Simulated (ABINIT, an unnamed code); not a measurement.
# CsH (Pm-3m): response to strain, field and displacements, part 2 of 3

How stiff is CsH (Pm-3m), and how do its ions respond?

ABINIT 10.8.3; DFT LDA, scalar-relativistic, plane waves, PseudoDojo norm-conserving pseudopotentials.

So far. Step 5 (Linear response at Γ): The acoustic modes at Γ come out as far as 0.1 cm⁻¹ from zero, where they should vanish, a small numerical error; the Born charges miss their sum rule by 4.2e-5 e, which is good. The relaxed cell has a = 3.637 Å (conventional setting).

## 6. Zone-centre analysis

anaddb reads the merged derivatives, imposes the acoustic sum rule and charge neutrality, and adds the LO-TO term along chosen directions. Relaxed-ion constants follow from the clamped ones, the internal strain and the force constants.

File anaddb.abi:

```
ddb_filepath "gamma_DDB"
output_file "anaddb.abo"
outdata_prefix "anaddb"
asr 1
chneut 1
enunit 2
eivec 1
nph1l 1
qph1l 0.0 0.0 0.0 1.0
dieflag 3
nph2l 3
qph2l 
    1.0 0.0 0.0 0.0
    0.0 0.0 1.0 0.0
    1.0 1.0 1.0 0.0
elaflag 3
instrflag 1
```

File mrgddb.in:

```
gamma_DDB
merged
2
dfpt_gammao_DS2_DDB
gso_DDB
```

Run with:

```
> mrgddb < mrgddb.in > mrgddb.log
> OMP_NUM_THREADS=1 anaddb anaddb.abi > anaddb.log
```

anaddb.abo, the main output file:

```text
[banners, grids, parts of the stress and lines that vanish by symmetry left out]
-outvars_anaddb: echo values of input variables ----------------------

 Flags :
[...]
Dielectric Tensor and Effective Charges
[...]
Effective charge tensors after
[...]
Phonon wavevector (reduced coordinates) :  0.00000  0.00000  0.00000
 Phonon energies in Hartree :
[...]
Phonon energies in meV     :
-  0.000000E+00  0.000000E+00  0.000000E+00  5.174073E+01  5.174073E+01
-  5.174073E+01
 Phonon frequencies in cm-1    :
-  0.000000E+00  0.000000E+00  0.000000E+00  4.173172E+02  4.173172E+02
-  4.173172E+02
 Phonon frequencies in Thz     :
-  0.000000E+00  0.000000E+00  0.000000E+00  1.251085E+01  1.251085E+01
-  1.251085E+01
 Phonon energies in Kelvin  :
-  0.000000E+00  0.000000E+00  0.000000E+00  6.004263E+02  6.004263E+02
-  6.004263E+02
[...]
-  1  0.00000000E+00  0.00000000E+00 -2.02398824E-03
-     0.00000000E+00  0.00000000E+00  0.00000000E+00
-  2  0.00000000E+00  0.00000000E+00 -2.02398520E-03
-     0.00000000E+00  0.00000000E+00  0.00000000E+00
[...]
-  1  0.00000000E+00  2.02398824E-03  0.00000000E+00
-     0.00000000E+00  0.00000000E+00  0.00000000E+00
-  2  0.00000000E+00  2.02398520E-03  0.00000000E+00
-     0.00000000E+00  0.00000000E+00  0.00000000E+00
[...]
-  1  2.02398824E-03  0.00000000E+00  0.00000000E+00
-     0.00000000E+00  0.00000000E+00  0.00000000E+00
-  2  2.02398520E-03  0.00000000E+00  0.00000000E+00
-     0.00000000E+00  0.00000000E+00  0.00000000E+00
[...]
-  1  0.00000000E+00  0.00000000E+00  1.76259815E-04
-     0.00000000E+00  0.00000000E+00  0.00000000E+00
-  2  0.00000000E+00  0.00000000E+00 -2.32413851E-02
-     0.00000000E+00  0.00000000E+00  0.00000000E+00
[...]
-  1  0.00000000E+00  1.76259815E-04  0.00000000E+00
-     0.00000000E+00  0.00000000E+00  0.00000000E+00
-  2  0.00000000E+00 -2.32413851E-02  0.00000000E+00
-     0.00000000E+00  0.00000000E+00  0.00000000E+00
[...]
-  1  1.76259815E-04  0.00000000E+00  0.00000000E+00
-     0.00000000E+00  0.00000000E+00  0.00000000E+00
-  2 -2.32413851E-02  0.00000000E+00  0.00000000E+00
-     0.00000000E+00  0.00000000E+00  0.00000000E+00
[...]
-     1          0.000000     0.000000    -0.000001     0.000001
-     2          0.000000     0.000001     0.000000     0.000001
-     3          0.000001    -0.000000    -0.000000     0.000001
-     4         -0.000000    -0.000000     1.170371     1.170371
-     5         -0.000000     1.170371     0.000000     1.170371
-     6          1.170371     0.000000     0.000000     1.170371
[...]
-   1     Real    0.0000E+00  0.0000E+00  0.0000E+00  0.0000E+00  0.0000E+00  0.0000E+00  0.0000E+00
[...]
-   2     Real    0.0000E+00  0.0000E+00  0.0000E+00  0.0000E+00  0.0000E+00  0.0000E+00  0.0000E+00
[...]
-   3     Real    0.0000E+00  0.0000E+00  0.0000E+00  0.0000E+00  0.0000E+00  0.0000E+00  0.0000E+00
[...]
-   4     Real    0.0000E+00  0.0000E+00  7.3994E-04  0.0000E+00  0.0000E+00  0.0000E+00  7.3994E-04
[...]
-   5     Real    0.0000E+00  7.3994E-04  0.0000E+00  0.0000E+00  0.0000E+00  0.0000E+00  7.3994E-04
[...]
-   6     Real    7.3994E-04  0.0000E+00  0.0000E+00  0.0000E+00  0.0000E+00  0.0000E+00  7.3994E-04
[...]
Phonon at Gamma, with non-analyticity in the
[...]
Phonon energies in Hartree :
[...]
Phonon energies in meV     :
-  0.000000E+00  0.000000E+00  0.000000E+00  5.174073E+01  5.174073E+01
-  8.790514E+01
 Phonon frequencies in cm-1    :
-  0.000000E+00  0.000000E+00  0.000000E+00  4.173172E+02  4.173172E+02
-  7.090028E+02
 Phonon frequencies in Thz     :
-  0.000000E+00  0.000000E+00  0.000000E+00  1.251085E+01  1.251085E+01
-  2.125537E+01
 Phonon energies in Kelvin  :
-  0.000000E+00  0.000000E+00  0.000000E+00  6.004263E+02  6.004263E+02
-  1.020097E+03
[...]
-  1  0.00000000E+00  0.00000000E+00 -2.02398824E-03
-     0.00000000E+00  0.00000000E+00  0.00000000E+00
-  2  0.00000000E+00  0.00000000E+00 -2.02398520E-03
-     0.00000000E+00  0.00000000E+00  0.00000000E+00
[...]
Phonon at Gamma, with non-analyticity in the
[...]
Phonon energies in Hartree :
[...]
Phonon energies in meV     :
-  0.000000E+00  0.000000E+00  0.000000E+00  5.174073E+01  5.174073E+01
-  8.790514E+01
 Phonon frequencies in cm-1    :
-  0.000000E+00  0.000000E+00  0.000000E+00  4.173172E+02  4.173172E+02
-  7.090028E+02
 Phonon frequencies in Thz     :
-  0.000000E+00  0.000000E+00  0.000000E+00  1.251085E+01  1.251085E+01
-  2.125537E+01
 Phonon energies in Kelvin  :
-  0.000000E+00  0.000000E+00  0.000000E+00  6.004263E+02  6.004263E+02
-  1.020097E+03
[...]
Phonon at Gamma, with non-analyticity in the
[...]
Phonon energies in Hartree :
[...]
Phonon energies in meV     :
-  0.000000E+00  0.000000E+00  0.000000E+00  5.174073E+01  5.174073E+01
-  8.790514E+01
 Phonon frequencies in cm-1    :
-  0.000000E+00  0.000000E+00  0.000000E+00  4.173172E+02  4.173172E+02
-  7.090028E+02
 Phonon frequencies in Thz     :
-  0.000000E+00  0.000000E+00  0.000000E+00  1.251085E+01  1.251085E+01
-  2.125537E+01
 Phonon energies in Kelvin  :
-  0.000000E+00  0.000000E+00  0.000000E+00  6.004263E+02  6.004263E+02
-  1.020097E+03
[...]
-  1  4.93333126E-06 -2.02392949E-03 -1.46104050E-05
-     0.00000000E+00  0.00000000E+00  0.00000000E+00
-  2  4.93265845E-06 -2.02392711E-03 -1.46110484E-05
-     0.00000000E+00  0.00000000E+00  0.00000000E+00
[...]
-  1  2.02397891E-03  4.90675952E-06  3.69618757E-06
-     0.00000000E+00  0.00000000E+00  0.00000000E+00
-  2  2.02397653E-03  4.90741722E-06  3.69684709E-06
-     0.00000000E+00  0.00000000E+00  0.00000000E+00
[...]
-  1  2.95202847E-05  1.07224184E-04 -1.36744468E-04
-     0.00000000E+00  0.00000000E+00  0.00000000E+00
-  2 -3.89250553E-03 -1.41384384E-02  1.80309440E-02
-     0.00000000E+00  0.00000000E+00  0.00000000E+00
[...]
-  1  1.40855367E-04 -9.59929999E-05 -4.48623669E-05
-     0.00000000E+00  0.00000000E+00  0.00000000E+00
-  2 -1.85730016E-02  1.26575095E-02  5.91549212E-03
-     0.00000000E+00  0.00000000E+00  0.00000000E+00
[...]
Direction                     Dielectric constant
[...]
Elastic Tensor (clamped ion) (unit:10^2GP):
[...]
Elastic Tensor (relaxed ion) (unit:10^2GP):
[...]
-0.0000000   0.0000000  -0.0000000   0.0000000   9.7210123   0.0000000
  -0.0000000  -0.0000000   0.0000000   0.0000000   0.0000000   9.7210122
-
```

Numbers from this step:

- miss of the charge sum rule: 4.20e-5 e
- mean static dielectric constant: 12.12
- highest mode moved by the LO-TO term: 709 cm⁻¹

No LO-TO term; unit eigenvectors of the mass-weighted matrix, from anaddb's displacements. Modes at Γ, with each element's share of the kinetic energy:

```
mode  frequency (cm⁻¹)  symmetry  Cs %  H %
   1               0.0  acoustic    99    1
   2               0.0  acoustic    99    1
   3               0.0  acoustic    99    1
   4             417.3       T1u     1   99
   5             417.3       T1u     1   99
   6             417.3       T1u     1   99
```

Displacements in mode 4 (417.3 cm⁻¹), the largest set to 1:
```
Cs1  0.00  0.00  0.01
H2   0.00  0.00 -1.00
```

Trace of the oscillator strength, degenerate modes summed. Lines of the infrared spectrum (strongest = 100):

```csv
position (cm⁻¹),lines merged,"IR intensity, relative"
417,3,100
```

Static dielectric tensor (ions relaxed, fixed cell):

```
12.12  0.00  0.00
 0.00 12.12  0.00
 0.00  0.00 12.12
```

C, clamped ions (GPa):

```
51.93  2.34  2.34  0.00  0.00  0.00
 2.34 51.93  2.34  0.00  0.00  0.00
 2.34  2.34 51.93  0.00  0.00  0.00
 0.00  0.00  0.00 10.29  0.00  0.00
 0.00  0.00  0.00  0.00 10.29  0.00
 0.00  0.00  0.00  0.00  0.00 10.29
```

C, relaxed ions (GPa):

```
51.93  2.34  2.34  0.00  0.00  0.00
 2.34 51.93  2.34  0.00  0.00  0.00
 2.34  2.34 51.93  0.00  0.00  0.00
 0.00  0.00  0.00 10.29  0.00  0.00
 0.00  0.00  0.00  0.00 10.29  0.00
 0.00  0.00  0.00  0.00  0.00 10.29
```

The rule moves no optical mode by more than 0.1 cm⁻¹.

## 7. Sum rules set otherwise (asr 0)

Without the rule the raw error of the acoustic modes shows.

Edit anaddb.abi of step 6 so:

```diff
@@ -3,4 +3,4 @@
 outdata_prefix "anaddb"
-asr 1
-chneut 1
+asr 0
+chneut 0
 enunit 2
```

mrgddb.in is that of step 6.

anaddb.abo, the main output file:

```text
[banners, grids, parts of the stress and lines that vanish by symmetry left out]
-outvars_anaddb: echo values of input variables ----------------------

 Flags :
[...]
Dielectric Tensor and Effective Charges
[...]
Effective charge tensors after
[...]
Phonon wavevector (reduced coordinates) :  0.00000  0.00000  0.00000
 Phonon energies in Hartree :
[...]
Phonon energies in meV     :
- -9.037783E-03 -9.037708E-03 -9.037483E-03  5.174079E+01  5.174079E+01
-  5.174079E+01
 Phonon frequencies in cm-1    :
- -7.289464E-02 -7.289403E-02 -7.289222E-02  4.173176E+02  4.173176E+02
-  4.173176E+02
 Phonon frequencies in Thz     :
- -2.185326E-03 -2.185308E-03 -2.185254E-03  1.251087E+01  1.251087E+01
-  1.251087E+01
 Phonon energies in Kelvin  :
- -1.048791E-01 -1.048782E-01 -1.048756E-01  6.004270E+02  6.004270E+02
-  6.004270E+02
[...]
-  1  0.00000000E+00  0.00000000E+00  2.02398827E-03
-     0.00000000E+00  0.00000000E+00  0.00000000E+00
-  2  0.00000000E+00  0.00000000E+00  2.02398057E-03
-     0.00000000E+00  0.00000000E+00  0.00000000E+00
[...]
-  1  0.00000000E+00  2.02398827E-03  0.00000000E+00
-     0.00000000E+00  0.00000000E+00  0.00000000E+00
-  2  0.00000000E+00  2.02398057E-03  0.00000000E+00
-     0.00000000E+00  0.00000000E+00  0.00000000E+00
[...]
-  1  2.02398827E-03  0.00000000E+00  0.00000000E+00
-     0.00000000E+00  0.00000000E+00  0.00000000E+00
-  2  2.02398057E-03  0.00000000E+00  0.00000000E+00
-     0.00000000E+00  0.00000000E+00  0.00000000E+00
[...]
-  1  0.00000000E+00  0.00000000E+00  1.76259412E-04
-     0.00000000E+00  0.00000000E+00  0.00000000E+00
-  2  0.00000000E+00  0.00000000E+00 -2.32413855E-02
-     0.00000000E+00  0.00000000E+00  0.00000000E+00
[...]
-  1  0.00000000E+00  1.76259412E-04  0.00000000E+00
-     0.00000000E+00  0.00000000E+00  0.00000000E+00
-  2  0.00000000E+00 -2.32413855E-02  0.00000000E+00
-     0.00000000E+00  0.00000000E+00  0.00000000E+00
[...]
-  1  1.76259412E-04  0.00000000E+00  0.00000000E+00
-     0.00000000E+00  0.00000000E+00  0.00000000E+00
-  2 -2.32413855E-02  0.00000000E+00  0.00000000E+00
-     0.00000000E+00  0.00000000E+00  0.00000000E+00
[...]
-     1         -0.000000     0.000000    -0.000027     0.000027
-     2          0.000000    -0.000027     0.000000     0.000027
-     3         -0.000027    -0.000000     0.000000     0.000027
-     4         -0.000000     0.000000     1.170392     1.170392
-     5         -0.000000     1.170392     0.000000     1.170392
-     6          1.170392     0.000000     0.000000     1.170392
[...]
-   1     Real    0.0000E+00  0.0000E+00  0.0000E+00  0.0000E+00  0.0000E+00  0.0000E+00  0.0000E+00
[...]
-   2     Real    0.0000E+00  0.0000E+00  0.0000E+00  0.0000E+00  0.0000E+00  0.0000E+00  0.0000E+00
[...]
-   3     Real    0.0000E+00  0.0000E+00  0.0000E+00  0.0000E+00  0.0000E+00  0.0000E+00  0.0000E+00
[...]
-   4     Real    0.0000E+00  0.0000E+00  7.3997E-04  0.0000E+00  0.0000E+00  0.0000E+00  7.3997E-04
[...]
-   5     Real    0.0000E+00  7.3997E-04  0.0000E+00  0.0000E+00  0.0000E+00  0.0000E+00  7.3997E-04
[...]
-   6     Real    7.3997E-04  0.0000E+00  0.0000E+00  0.0000E+00  0.0000E+00  0.0000E+00  7.3997E-04
[...]
Phonon at Gamma, with non-analyticity in the
[...]
Phonon energies in Hartree :
[...]
Phonon energies in meV     :
- -9.037783E-03 -9.037708E-03 -9.036709E-03  5.174079E+01  5.174079E+01
-  8.790621E+01
 Phonon frequencies in cm-1    :
- -7.289464E-02 -7.289403E-02 -7.288597E-02  4.173176E+02  4.173176E+02
-  7.090114E+02
 Phonon frequencies in Thz     :
- -2.185326E-03 -2.185308E-03 -2.185067E-03  1.251087E+01  1.251087E+01
-  2.125563E+01
 Phonon energies in Kelvin  :
- -1.048791E-01 -1.048782E-01 -1.048667E-01  6.004270E+02  6.004270E+02
-  1.020109E+03
[...]
-  1  0.00000000E+00  0.00000000E+00  2.02398827E-03
-     0.00000000E+00  0.00000000E+00  0.00000000E+00
-  2  0.00000000E+00  0.00000000E+00  2.02398057E-03
-     0.00000000E+00  0.00000000E+00  0.00000000E+00
[...]
Phonon at Gamma, with non-analyticity in the
[...]
Phonon energies in Hartree :
[...]
Phonon energies in meV     :
- -9.037708E-03 -9.037483E-03 -9.037009E-03  5.174079E+01  5.174079E+01
-  8.790621E+01
 Phonon frequencies in cm-1    :
- -7.289403E-02 -7.289222E-02 -7.288839E-02  4.173176E+02  4.173176E+02
-  7.090114E+02
 Phonon frequencies in Thz     :
- -2.185308E-03 -2.185254E-03 -2.185139E-03  1.251087E+01  1.251087E+01
-  2.125563E+01
 Phonon energies in Kelvin  :
- -1.048782E-01 -1.048756E-01 -1.048701E-01  6.004270E+02  6.004270E+02
-  1.020109E+03
[...]
Phonon at Gamma, with non-analyticity in the
[...]
Phonon energies in Hartree :
[...]
Phonon energies in meV     :
- -9.037751E-03 -9.037588E-03 -9.036861E-03  5.174079E+01  5.174079E+01
-  8.790621E+01
 Phonon frequencies in cm-1    :
- -7.289438E-02 -7.289306E-02 -7.288720E-02  4.173176E+02  4.173176E+02
-  7.090114E+02
 Phonon frequencies in Thz     :
- -2.185318E-03 -2.185279E-03 -2.185103E-03  1.251087E+01  1.251087E+01
-  2.125563E+01
 Phonon energies in Kelvin  :
- -1.048787E-01 -1.048769E-01 -1.048684E-01  6.004270E+02  6.004270E+02
-  1.020109E+03
[...]
-  1  1.41614770E-03 -1.23121285E-03 -7.58399070E-04
-     0.00000000E+00  0.00000000E+00  0.00000000E+00
-  2  1.41614640E-03 -1.23120408E-03 -7.58392097E-04
-     0.00000000E+00  0.00000000E+00  0.00000000E+00
[...]
-  1  1.43300192E-03  1.05261004E-03  9.66978492E-04
-     0.00000000E+00  0.00000000E+00  0.00000000E+00
-  2  1.43297186E-03  1.05258142E-03  9.66950200E-04
-     0.00000000E+00  0.00000000E+00  0.00000000E+00
[...]
-  1  2.95334928E-05  1.07214891E-04 -1.36748383E-04
-     0.00000000E+00  0.00000000E+00  0.00000000E+00
-  2 -3.89425610E-03 -1.41372456E-02  1.80315017E-02
-     0.00000000E+00  0.00000000E+00  0.00000000E+00
[...]
-  1  1.40852262E-04 -9.60028860E-05 -4.48493760E-05
-     0.00000000E+00  0.00000000E+00  0.00000000E+00
-  2 -1.85726349E-02  1.26588422E-02  5.91379277E-03
-     0.00000000E+00  0.00000000E+00  0.00000000E+00
[...]
Direction                     Dielectric constant
[...]
Elastic Tensor (clamped ion) (unit:10^2GP):
[...]
Elastic Tensor (relaxed ion) (unit:10^2GP):
[...]
-0.0000000   0.0000000  -0.0000000   0.0000000   9.7210123   0.0000000
  -0.0000000  -0.0000000   0.0000000   0.0000000   0.0000000   9.7210122
-
```

Zone-centre frequencies as printed; negative means imaginary. Modes:

```csv
mode,frequency (cm⁻¹)
1,-0.07
2,-0.07
3,-0.07
4,417.3
5,417.3
6,417.3
```

(Part 2 of 3 ends here.)

[Host names and launcher messages were left out of these logs when they were recorded.]

[Logs are printed without paths, hosts, clocks, repeated set-up lines and the standing remarks that a program may print on its own settings, such as how far it seeks lower states.]

[Hosts, paths, dates, database ids (printed as entryN), source tags and the programs' standing remarks are cut or masked in the printed files.]
